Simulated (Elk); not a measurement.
# TiS2: optical spectrum from first principles, part 2 of 2

Aim: the dielectric function of TiS2, and the optical constants that follow from it. The cell comes from an older database entry, whose edges can differ from later determinations, mostly by under a per cent.

Elk 11.2.3 (patched build); DFT, LDA, all-electron APW+lo, Dirac cores, scalar-relativistic bands, independent-particle optical response without local fields.

So far. Step 2 (Ground state): There are states at the Fermi level within the smearing, so the occupations stay smeared and the carriers get a Drude term.

The database entry behind the starting cell is an old determination (1949), so it need not match the best structure at ambient conditions.

**3. Independent particles (continued)**

Values under 1 per cm are given as 1; sum at mesh points, not converged in k. The absorption coefficient by photon energy:

| photon energy (eV) | E ∥ x (1/cm) | E ∥ z (1/cm) |
| --- | --- | --- |
| 0.500 | 29764 | 56539 |
| 1.000 | 1.9e5 | 1.3e5 |
| 1.500 | 3.8e5 | 2.6e5 |
| 2.000 | 6.6e5 | 2.0e5 |
| 2.500 | 4.0e5 | 2.2e5 |
| 3.000 | 4.9e5 | 2.5e5 |
| 3.500 | 6.5e5 | 4.4e5 |
| 4.000 | 8.1e5 | 7.5e5 |
| 4.500 | 1.1e6 | 8.0e5 |
| 5.000 | 1.2e6 | 1.1e6 |
| 5.500 | 1.1e6 | 1.0e6 |
| 6.000 | 1.1e6 | 1.1e6 |
| 6.500 | 1.1e6 | 9.6e5 |
| 7.000 | 8.4e5 | 9.7e5 |
| 7.500 | 5.6e5 | 8.1e5 |
| 8.000 | 5.6e5 | 8.3e5 |
| 8.500 | 7.2e5 | 1.1e6 |
| 9.000 | 1.0e6 | 1.5e6 |
| 9.500 | 1.5e6 | 1.5e6 |
| 10.000 | 1.4e6 | 1.6e6 |
| 10.500 | 1.7e6 | 1.6e6 |
| 11.000 | 1.5e6 | 1.5e6 |
| 11.500 | 1.7e6 | 1.7e6 |
| 12.000 | 1.7e6 | 1.8e6 |
| 12.500 | 1.8e6 | 2.0e6 |
| 13.000 | 1.7e6 | 1.8e6 |
| 13.500 | 2.0e6 | 1.9e6 |
| 14.000 | 2.0e6 | 2.0e6 |
| 14.500 | 1.9e6 | 1.9e6 |
| 15.000 | 1.8e6 | 1.8e6 |
| 15.500 | 1.6e6 | 1.6e6 |
| 16.000 | 1.5e6 | 1.5e6 |
| 16.500 | 1.4e6 | 1.4e6 |
| 17.000 | 1.3e6 | 1.2e6 |
| 17.500 | 1.2e6 | 1.1e6 |
| 18.000 | 1.1e6 | 1.1e6 |
| 18.500 | 9.7e5 | 1.1e6 |
| 19.000 | 8.9e5 | 9.9e5 |
| 19.500 | 7.4e5 | 8.9e5 |

The reflectivity at normal incidence has structure finer than the step of the table below, so its rows give means over 0.5 eV, whole bins alone (the curve runs from 0.300 to 20.0 eV). Peaks (eV: height): E ∥ x 1.85: 59.7, 5.10: 48.3, 10.55: 35.6, 15.20: 53.1; E ∥ z 1.30: 40.3, 4.15: 40.5, 5.05: 42.9, 10.15: 34.3, 12.85: 43.4, 15.85: 54.9, 19.55: 38.8.

Sum at mesh points, not converged in k. Reflectivity at normal incidence against photon energy; means over each step:

| photon energy (eV) | E ∥ x (%) | E ∥ z (%) |
| --- | --- | --- |
| 1.0 | 50.2 | 37.0 |
| 1.5 | 51.1 | 36.8 |
| 2.0 | 54.0 | 25.8 |
| 2.5 | 32.9 | 25.6 |
| 3.0 | 33.6 | 27.6 |
| 3.5 | 36.9 | 34.4 |
| 4.0 | 39.5 | 38.8 |
| 4.5 | 43.9 | 37.2 |
| 5.0 | 47.0 | 41.0 |
| 5.5 | 42.4 | 36.3 |
| 6.0 | 42.0 | 34.5 |
| 6.5 | 42.6 | 29.7 |
| 7.0 | 29.9 | 25.4 |
| 7.5 | 12.5 | 18.7 |
| 8.0 | 11.9 | 18.7 |
| 8.5 | 14.1 | 23.8 |
| 9.0 | 22.0 | 31.0 |
| 9.5 | 28.6 | 30.3 |
| 10.0 | 27.6 | 33.3 |
| 10.5 | 32.8 | 31.1 |
| 11.0 | 28.8 | 27.8 |
| 11.5 | 31.0 | 33.1 |
| 12.0 | 32.6 | 35.2 |
| 12.5 | 34.8 | 39.5 |
| 13.0 | 34.0 | 40.0 |
| 13.5 | 37.8 | 40.4 |
| 14.0 | 45.6 | 48.6 |
| 14.5 | 45.7 | 51.8 |
| 15.0 | 51.3 | 51.3 |
| 15.5 | 50.1 | 52.2 |
| 16.0 | 51.3 | 53.0 |
| 16.5 | 50.5 | 50.6 |
| 17.0 | 45.8 | 45.9 |
| 17.5 | 43.7 | 35.5 |
| 18.0 | 44.3 | 34.2 |
| 18.5 | 39.0 | 36.0 |
| 19.0 | 38.5 | 35.5 |
| 19.5 | 34.5 | 36.9 |

Sum at mesh points, not converged in k. Table of loss function −Im 1/ε at q → 0 by energy loss; read off at these points:

| energy loss (eV) | E ∥ x | E ∥ z |
| --- | --- | --- |
| 0.50 | 0.0184 | 0.184 |
| 1.00 | 0.0233 | 0.0463 |
| 1.50 | 0.0339 | 0.0766 |
| 2.00 | 0.0589 | 0.0920 |
| 2.50 | 0.105 | 0.0661 |
| 3.00 | 0.0798 | 0.0571 |
| 3.50 | 0.0803 | 0.0474 |
| 4.00 | 0.0985 | 0.0650 |
| 4.50 | 0.0959 | 0.103 |
| 5.00 | 0.110 | 0.100 |
| 5.50 | 0.163 | 0.158 |
| 6.00 | 0.178 | 0.178 |
| 6.50 | 0.230 | 0.239 |
| 7.00 | 0.456 | 0.284 |
| 7.25 | 0.646 | 0.325 |
| 7.50 | 0.478 | 0.273 |
| 8.00 | 0.281 | 0.241 |
| 8.50 | 0.247 | 0.159 |
| 9.00 | 0.176 | 0.161 |
| 9.50 | 0.198 | 0.218 |
| 10.00 | 0.227 | 0.233 |
| 10.50 | 0.221 | 0.270 |
| 11.00 | 0.299 | 0.269 |
| 11.50 | 0.287 | 0.272 |
| 12.00 | 0.308 | 0.289 |
| 12.50 | 0.301 | 0.251 |
| 13.00 | 0.386 | 0.345 |
| 13.50 | 0.312 | 0.326 |
| 14.00 | 0.321 | 0.302 |
| 14.50 | 0.359 | 0.339 |
| 15.00 | 0.387 | 0.412 |
| 15.50 | 0.545 | 0.496 |
| 16.00 | 0.608 | 0.618 |
| 16.50 | 0.720 | 0.794 |
| 17.00 | 1.06 | 1.22 |
| 17.50 | 1.40 | 1.70 |
| 18.00 | 1.58 | 1.68 |
| 18.50 | 2.39 | 2.00 |
| 19.00 | 3.06 | 2.43 |
| 19.50 | 4.31 | 3.20 |
| 19.75 | 4.88 | 4.44 |

Optical constants at common wavelengths, from n + ik = √ε:

| wavelength (nm) | n x | k x | R (%) x | 1/α x | n z | k z | R (%) z | 1/α z |
| --- | --- | --- | --- | --- | --- | --- | --- | --- |
| 1550 | 5.58 | 1.357 | 50.6 | 91 nm | 3.75 | 1.142 | 37.2 | 108 nm |
| 633 | 2.53 | 3.425 | 58.2 | 15 nm | 2.50 | 1.039 | 25.0 | 49 nm |
| 450 | 2.55 | 1.423 | 30.3 | 25 nm | 2.84 | 0.830 | 26.4 | 43 nm |
| 405 | 2.79 | 1.710 | 35.5 | 19 nm | 2.96 | 0.791 | 27.4 | 41 nm |
| 365 | 2.85 | 1.680 | 35.4 | 17 nm | 3.38 | 1.008 | 33.0 | 29 nm |
| 308 | 2.47 | 1.961 | 37.8 | 13 nm | 3.12 | 1.906 | 39.5 | 13 nm |
| 193 | 0.97 | 1.730 | 43.6 | 8.9 nm | 1.41 | 1.511 | 30.3 | 10 nm |

A polished face would reflect 34 % of daylight and look faintly red (CIE x = 0.345, y = 0.339 under D65).

**4. Results**

| Quantity | Value |
| --- | --- |
| Drude plasma energy, first axis | 1.75 eV |

**Reading.** At this level (LDA, independent particles) TiS2 is a semimetal or has a tiny gap, with few carriers whose number hangs on mesh and smearing, and a Drude plasma energy of 1.7 eV along x and 1.9 eV along z. The mesh is too coarse to trust the carriers' weight, the reflectivity or the colour to better than tens of per cent. Along x the bare Drude plasma energy is 1.7 eV; Re ε first rises through zero at 0.34 eV, far lower, because interband transitions screen the carriers. Im ε is 9.2 there, so the loss peak at that energy is weak. A polished face would reflect 34 % of daylight and look faintly red (CIE x = 0.345, y = 0.339 under D65). The carriers' damping of 0.1 eV is typed, not computed; at 0.8 eV the carriers give 4 % of Im ε along the first axis; the rest comes from the sum over bands, which at low energy also holds close bands and the noise of the mesh. The run has no spin polarisation; magnetic order or correlation, untested here, could change the spectrum. The sum runs over mesh points 0.30 Å⁻¹ apart with no interpolation, so peaks are partly noise of the mesh, and the Drude plasma energy, a sum over the Fermi surface, isn't converged. Besides steps told in other documents, this task had 2 runs with a known fault of program or setting; those not told in a step above aren't shown.

Measured cost of the runs behind these results (Elk, LDA, LAPW, TiS2, 3 atoms, k-mesh 7×7×4), all on 2 threads of Arm Neoverse V2, shared host:

| run | wall time |
| --- | --- |
| SCF | 84 s |
| independent-particle spectrum | 1.2 s |

Each time is that of one step. Some steps read the files of earlier runs, which need not all be listed here.

[Hosts, paths, dates, database ids (printed as entryN), source tags and the programs' standing remarks are cut or masked in the printed files.]
